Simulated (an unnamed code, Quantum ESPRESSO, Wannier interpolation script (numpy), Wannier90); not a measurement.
# Berry curvature and Hall response of NiPt, part 2 of 2

Aim: the intrinsic anomalous Hall and Nernst conductivities of NiPt, and how far they are converged.

unnamed code; PBE, plane waves, spinors with spin–orbit coupling; Wannier interpolation.

So far. Step 2 (The state with spin–orbit coupling): The run ends ferromagnetic, in the typed pattern. Step 3 (The Wannier set): The run wrote the overlaps, projections and energies for the next step.

## Step 4: Berry-phase sums

Level of this step: Wannier interpolation of PBE plane-wave DFT on spinors with spin-orbit coupling, norm-conserving fully relativistic potentials; rigid bands, intrinsic parts; majority spin along the axis (Wannier interpolation script (numpy)).

Now the model is summed over the zone. Several meshes show the convergence; the finer ones use the symmetry of the state to skip equivalent points.

A script picks the subspace from the projections, lowers the spread by a short descent, and takes spin and orbital operators from the orthonormalised projections. Pairs of states closer than 0.02 eV are damped in the spin and orbital sums (the key broadening serves the optics alone). Meshes are rounded to multiples of the Wannier mesh, and the results are averaged over the point group, which imposes its zeros and equalities. The tops of the windows are set anew from the energies on the Wannier mesh. Vectors are given as (σ_yz, σ_zx, σ_xy). The axis is that of the majority spin, which the programs print as a positive magnetization (up less down electrons); the magnetic moment of electrons points against their spin, so papers that count along it give the other sign.

File berry.in:

```
seed = w
model = projections
fermi_energy = 20.77167
temperature = 300
threads = 4
electrons = 20
moments = 0.000 0.000 0.498  0.000 -0.000 0.159
meshes = 30 30 30  60 60 60  90 90 90
reduce_mesh = true
outer_window = 10.96 64.07
frozen_window = 10.96 23.77
subspace_iterations = 15
spread_steps = 150
start = atomic
broadening = 0.1
plane = -0.5 -0.0 -0.5  1 0 0  0 0 1
plane_points = 61
node_window = 0.2
node_mesh = 14
tight_binding_limit = true
bands_file = bands.tsv
path = 0 0 0  0.5 0.5 0.5  0.81057397 0.18942603 0.5  0.5 -0.18942603 0.18942603  0.5 0 -0  0 0 0
check_window = 1.5
```

On the command line:

```sh
> python berry.py berry.in
```

The log of the run:

```text
Wannier interpolation of Berry-phase quantities

 bands 86, functions 36, k-points 216 (6 6 6), neighbours 8
 states in the outer window: 62 to 69; frozen: 20 to 24
 subspace: Omega_I = 24.9453 A^2 after 15 iterations; least singular value of the projections 5.85e-02; spread descent 69 steps; share on the trial orbitals 0.9902
 total spread 40.4635 A^2
   n      centre (A)                     spread (A^2)
   1    0.0000    0.0000    0.0000     1.3218
   2    0.0000    0.0000    0.0000     1.3280
   3    0.0000    0.0000    0.0000     1.6758
   4    0.0000    0.0000    0.0000     1.6932
   5    0.0000    0.0000    0.0000     1.5806
   6    0.0000    0.0000    0.0000     1.5935
[...]
sums are averaged over 12 operations of the point group (6 with time reversal)
 Fermi level of the model for 20 electrons at 300 K: 20.7628 eV (-9 meV from the typed one)

 bands on the path within 1.5 eV of the Fermi level: miss against the run's own, r.m.s. 53.6 meV, largest 238 meV (1222 levels)
 model ready after 48 s

 anomalous Hall conductivity at the Fermi level (S/cm)
   mesh            T = 0: yz          zx          xy    |  T: yz          zx          xy       seconds   points summed
   30   30   30          0.0         0.0      -339.8  |         0.0         0.0      -219.3      20.0     27000
   60   60   60          0.0         0.0      -727.0  |         0.0         0.0       -22.6      18.4     25056
   90   90   90          0.0         0.0      -353.5  |         0.0         0.0      -191.9      54.0     74304
 mesh 30 30 30: spin Hall z:xy x:yz y:zx    1681.2    1898.8     748.9; orbital     589.0     538.7     530.5; Nernst   0.000   0.000  -3.715
 mesh 60 60 60: spin Hall z:xy x:yz y:zx    1675.7    1933.2     798.7; orbital     578.1     651.6     495.6; Nernst   0.000   0.000  -3.746
 mesh 90 90 90: spin Hall z:xy x:yz y:zx    1692.2    1935.2     806.1; orbital     581.4     622.1     484.4; Nernst   0.000   0.000  -3.444
 without the off-diagonal position elements, mesh 60 60 60, at T:         0.0         0.0       -16.3
 largest part removed by the averaging on the shifted mesh 30 30 30 (noise of model and mesh): ahc 23, shc 69, ohc 61

 at the Fermi level, T = 300 K: states below 20.000, density of states 3.008 /eV a cell
 anomalous Nernst conductivity yz zx xy (A/(m K)):     0.000     0.000    -3.444
 plasma energies xx yy zz (eV):    6.107    6.107    5.623
 spin moment of the model (muB):    0.000    0.000    0.703
 orbital moment about the atoms (muB):   0.0000   0.0000   0.0558
 spin Hall conductivity ((hbar/e) S/cm); rows current, columns field
   x       -30.9        0.0        0.0
             0.0       30.9     1935.2
             0.0     -806.1        0.0
   y         0.0       30.9    -1935.2
            30.9        0.0        0.0
           806.1        0.0        0.0
   z         0.0     1692.2        0.0
         -1692.2        0.0        0.0
             0.0        0.0        0.0
 orbital (atom-centred) Hall conductivity ((hbar/e) S/cm); rows current, columns field
   x      -172.2        0.0        0.0
             0.0      172.2      622.1
             0.0     -484.4        0.0
   y         0.0      172.2     -622.1
           172.2        0.0        0.0
           484.4        0.0        0.0
   z         0.0      581.4        0.0
          -581.4        0.0        0.0
             0.0        0.0        0.0
[...]
curvature map on 61 x 61 points: largest |Omega| x y z (A^2)      215.7      198.4      189.6

 touching points of neighbouring bands within 0.2 eV: 40 found (16 s; the search isn't exhaustive)
    k (fractional)              lower band  E-EF (eV)  Chern number
   0.0183   0.0184   0.0183       20       0.012       +2
   0.0221   0.0221   0.0221       21       0.011       +1
   0.0682  -0.3695  -0.3695       18      -0.083       -1
  -0.3695   0.0682  -0.3695       18      -0.083       -1
  -0.3693  -0.3693   0.0686       18      -0.082       -1
   0.3695  -0.0682   0.3695       18      -0.083       +1
  -0.0682   0.3695   0.3695       18      -0.083       +1
  -0.4318  -0.4318  -0.0164       18      -0.144       -1
   0.3693   0.3693  -0.0686       18      -0.082       +1
  -0.0166  -0.4317  -0.4318       18      -0.145       -1
  -0.4317  -0.0166  -0.4318       18      -0.145       -1
   0.2911  -0.0706  -0.0111       21      -0.031 line or unresolved
  -0.0706   0.2911  -0.0112       21      -0.032 line or unresolved
  -0.0115   0.2910  -0.0707       21      -0.032 line or unresolved
   0.2909  -0.0115  -0.0707       21      -0.032 line or unresolved
  -0.0707  -0.0113   0.2911       21      -0.032 line or unresolved
  -0.0113  -0.0707   0.2911       21      -0.032 line or unresolved
  -0.2909   0.0115   0.0707       21      -0.032 line or unresolved
   0.0115  -0.2910   0.0707       21      -0.032 line or unresolved
   0.0113   0.0707  -0.2911       21      -0.032 line or unresolved
   0.0707   0.0113  -0.2911       21      -0.032 line or unresolved
   0.0706  -0.2911   0.0112       21      -0.032 line or unresolved
  -0.2911   0.0706   0.0111       21      -0.031 line or unresolved
   0.4905   0.4905  -0.2437       21      -0.030       +1
  -0.0184  -0.0183  -0.0183       20       0.012       -2
   0.2435  -0.4905  -0.4905       21      -0.030       -1
  -0.4905   0.2435  -0.4905       21      -0.030       -1
  -0.4905  -0.4905   0.2437       21      -0.030       -1
   0.0641   0.0641  -0.2870       21      -0.083 line or unresolved
  -0.2870   0.0641   0.0641       21      -0.082       +1
   0.0641  -0.2870   0.0641       21      -0.082       +1
   0.4318   0.4318   0.0164       18      -0.144       +1
   0.4317   0.0166   0.4318       18      -0.145       +1
   0.0166   0.4317   0.4318       18      -0.145       +1
  -0.0021   0.0096  -0.0021       22       0.190       -1
   0.3390   0.0971   0.4886       21       0.125       -1
   0.0971   0.3390   0.4886       21       0.125       -1
   0.0970   0.4885   0.3390       21       0.125       -1
   0.4885   0.0970   0.3390       21       0.125       -1
   0.3390   0.4885   0.0970       21       0.125       -1

 done after 177 s
```

Wall time 3 min (4 threads of Arm Neoverse V1, shared host); peak memory 0.98 GiB; 8.6 min of CPU time.

The model misses the run's bands near the Fermi energy by more than 50 meV r.m.s. or 400 meV, so its sums are not taken as properties.

Numbers from this step:

- least singular value of the projections: 0.05852
- miss along the path near the Fermi energy, r.m.s.: 0.05361 eV
- miss along the path near the Fermi energy, largest: 0.2378 eV

## Step 5: A variant

One choice of the model is changed to see whether the results hang on it: neither subspace iterations nor spread descent (projections alone).

File berry.in:

```
seed = w
model = projections
fermi_energy = 20.77167
temperature = 300
threads = 4
electrons = 20
moments = 0.000 0.000 0.498  0.000 -0.000 0.159
meshes = 30 30 30  60 60 60
reduce_mesh = true
outer_window = 10.96 64.07
frozen_window = 10.96 23.77
start = atomic
broadening = 0.1
spread_steps = 0
subspace_iterations = 0
bands_file = bands.tsv
path = 0 0 0  0.5 0.5 0.5  0.81057397 0.18942603 0.5  0.5 -0.18942603 0.18942603  0.5 0 -0  0 0 0
check_window = 1.5
```

On the command line:

```sh
> python berry.py berry.in
```

The log of the run:

```text
Wannier interpolation of Berry-phase quantities

 bands 86, functions 36, k-points 216 (6 6 6), neighbours 8
 states in the outer window: 62 to 69; frozen: 20 to 24
 subspace: Omega_I = 28.7394 A^2 [...]; least singular value of the projections 5.86e-02; [...]; share on the trial orbitals 0.9985
 total spread 49.9578 A^2
   n      centre (A)                     spread (A^2)
   1    0.0000    0.0000    0.0000     2.1071
   2    0.0000    0.0000    0.0000     2.1160
   3    0.0000    0.0000    0.0000     2.1119
   4    0.0000    0.0000    0.0000     2.1205
   5    0.0000    0.0000    0.0000     1.9840
   6    0.0000    0.0000    0.0000     1.9928
[...]
sums are averaged over 12 operations of the point group (6 with time reversal)
 Fermi level of the model for 20 electrons at 300 K: 20.7693 eV (-2 meV from the typed one)

 bands on the path within 1.5 eV of the Fermi level: miss against the run's own, r.m.s. 57.6 meV, largest 319 meV (1217 levels)
 model ready after 9 s

 anomalous Hall conductivity at the Fermi level (S/cm)
   mesh            T = 0: yz          zx          xy    |  T: yz          zx          xy       seconds   points summed
   30   30   30          0.0         0.0      -183.1  |         0.0         0.0      -213.2      19.9     27000
   60   60   60          0.0         0.0      -417.4  |         0.0         0.0     -3282.1      18.2     25056
 mesh 30 30 30: spin Hall z:xy x:yz y:zx    1742.4    1869.2     818.5; orbital     428.0     476.2     491.6; Nernst   0.000   0.000  -3.059
 mesh 60 60 60: spin Hall z:xy x:yz y:zx    1738.8    1949.6     867.3; orbital     425.1     600.4     486.6; Nernst   0.000   0.000   2.380
 largest part removed by the averaging on the shifted mesh 30 30 30 (noise of model and mesh): ahc 134, shc 71, ohc 128

 at the Fermi level, T = 300 K: states below 19.995, density of states 2.903 /eV a cell
 anomalous Nernst conductivity yz zx xy (A/(m K)):     0.000     0.000     2.380
 plasma energies xx yy zz (eV):    6.295    6.295    5.687
 spin moment of the model (muB):    0.000    0.000    0.695
 orbital moment about the atoms (muB):   0.0000   0.0000   0.0532
 spin Hall conductivity ((hbar/e) S/cm); rows current, columns field
   x       -66.1        0.0        0.0
             0.0       66.1     1949.6
             0.0     -867.3        0.0
   y         0.0       66.1    -1949.6
            66.1        0.0        0.0
           867.3        0.0        0.0
   z         0.0     1738.8        0.0
         -1738.8        0.0        0.0
             0.0        0.0        0.0
 orbital (atom-centred) Hall conductivity ((hbar/e) S/cm); rows current, columns field
   x      -200.9        0.0        0.0
             0.0      200.9      600.4
             0.0     -486.6        0.0
   y         0.0      200.9     -600.4
           200.9        0.0        0.0
           486.6        0.0        0.0
   z         0.0      425.1        0.0
          -425.1        0.0        0.0
             0.0        0.0        0.0
[...]
done after 47 s
```

The job ended after 48 s (4 threads; peak memory 0.98 GiB).

Read from the output:

```yaml
gauge_invariant_spread: 28.74 Å²
miss_along_the_path_near_the_fermi_energy_r_m_s: 0.05762 eV
miss_along_the_path_near_the_fermi_energy_largest: 0.3189 eV
total_spread: 49.96 Å²
```

The miss along the path goes from 54 to 58 meV r.m.s. That is beyond the limits, so its sums don't count.

## Step 6: Another try

One choice of the model is changed to see whether the results hang on it: no averaging over the point group.

File berry.in:

```
seed = w
model = projections
fermi_energy = 20.77167
temperature = 300
threads = 4
electrons = 20
moments = 0.000 0.000 0.498  0.000 -0.000 0.159
meshes = 30 30 30
outer_window = 10.96 64.07
frozen_window = 10.96 23.77
subspace_iterations = 15
spread_steps = 150
start = atomic
broadening = 0.1
symmetrise = false
reduce_mesh = false
bands_file = bands.tsv
path = 0 0 0  0.5 0.5 0.5  0.81057397 0.18942603 0.5  0.5 -0.18942603 0.18942603  0.5 0 -0  0 0 0
check_window = 1.5
```

On the command line:

```sh
> python berry.py berry.in
```

The log of the run:

```text
Wannier interpolation of Berry-phase quantities

 bands 86, functions 36, k-points 216 (6 6 6), neighbours 8
 states in the outer window: 62 to 69; frozen: 20 to 24
 subspace: Omega_I = 24.9453 A^2 after 15 iterations; least singular value of the projections 5.85e-02; spread descent 69 steps; share on the trial orbitals 0.9902
 total spread 40.4635 A^2
   n      centre (A)                     spread (A^2)
   1    0.0000    0.0000    0.0000     1.3218
   2    0.0000    0.0000    0.0000     1.3280
   3    0.0000    0.0000    0.0000     1.6758
   4    0.0000    0.0000    0.0000     1.6932
   5    0.0000    0.0000    0.0000     1.5806
   6    0.0000    0.0000    0.0000     1.5935
[...]
sums are averaged over 1 operations of the point group (0 with time reversal)
 Fermi level of the model for 20 electrons at 300 K: 20.7635 eV (-8 meV from the typed one)

 bands on the path within 1.5 eV of the Fermi level: miss against the run's own, r.m.s. 53.6 meV, largest 238 meV (1222 levels)
 model ready after 49 s

 anomalous Hall conductivity at the Fermi level (S/cm)
   mesh            T = 0: yz          zx          xy    |  T: yz          zx          xy       seconds   points summed
   30   30   30       -110.5      -114.2      -329.2  |       -16.7       -20.6      -219.1      20.0     27000
 mesh 30 30 30: spin Hall z:xy x:yz y:zx    1663.3    1912.0     703.7; orbital     567.6     587.1     511.5; Nernst  -0.701  -0.214  -3.795
 largest part removed by the averaging on the shifted mesh 30 30 30 (noise of model and mesh): ahc 0, shc 0, ohc 0

 at the Fermi level, T = 300 K: states below 20.001, density of states 3.011 /eV a cell
 anomalous Nernst conductivity yz zx xy (A/(m K)):    -0.701    -0.214    -3.795
 plasma energies xx yy zz (eV):    6.334    6.130    5.609
 spin moment of the model (muB):    0.000    0.000    0.703
 orbital moment about the atoms (muB):   0.0000  -0.0001   0.0560
 spin Hall conductivity ((hbar/e) S/cm); rows current, columns field
   x         1.7       33.5       -4.7
           -70.7       47.2     1912.0
            59.3     -796.8       22.5
   y       -29.5       67.8    -1896.1
           -11.8      -56.6       -0.8
           703.7      -49.7      -26.5
   z        15.5     1663.3       21.5
         -1696.2      -17.4      -25.6
           -43.5       49.7        4.5
 orbital (atom-centred) Hall conductivity ((hbar/e) S/cm); rows current, columns field
   x      -217.0       -5.9      -37.8
             4.1      195.9      587.1
            38.0     -547.6      -47.4
   y        10.5      152.4     -492.1
           201.3       22.3       35.3
           511.5      -25.5       55.9
   z        16.8      567.6        2.2
          -603.7      -17.4       29.5
            15.2      -22.8        3.4
 Berry curvature dipole D_ab:  -0.0103   0.0378  -0.0394  -0.2559  -0.0161  -0.0364   0.0994   0.0715   0.0454

[...]
done after 69 s
```

The job ended after 69 s (4 threads; peak memory 0.98 GiB).

Numbers from this step:

* gauge-invariant spread: 24.95 Å²
* miss along the path near the Fermi energy, r.m.s.: 0.05361 eV
* miss along the path near the Fermi energy, largest: 0.2378 eV
* total spread: 40.46 Å²

The miss along the path goes from 54 to 54 meV r.m.s. That is beyond the limits, so its sums don't count.

## Step 7: Results

```yaml
hall_conductivities: none obtained
```

In words: No Hall value is taken from this chain: the model missed its limits, as told above.

[Logs and program files are shortened in this print: banners, set-up blocks, solver, clock and traceback lines can be left out without a mark of their own.]

[Logs are printed without paths, hosts, clocks, repeated set-up lines and the standing remarks that a program may print on its own settings, such as how far it seeks lower states.]

[Hosts, paths, dates, database ids (printed as entryN), source tags and the programs' standing remarks are cut or masked in the printed files.]

[Where a cell is said to come from a database of computed structures, the database is the Materials Project.]

[Lattice constants of own cells that a recipe calls measured were typed without a cited source.]

[This study's Quantum ESPRESSO runs used version 7.5.]
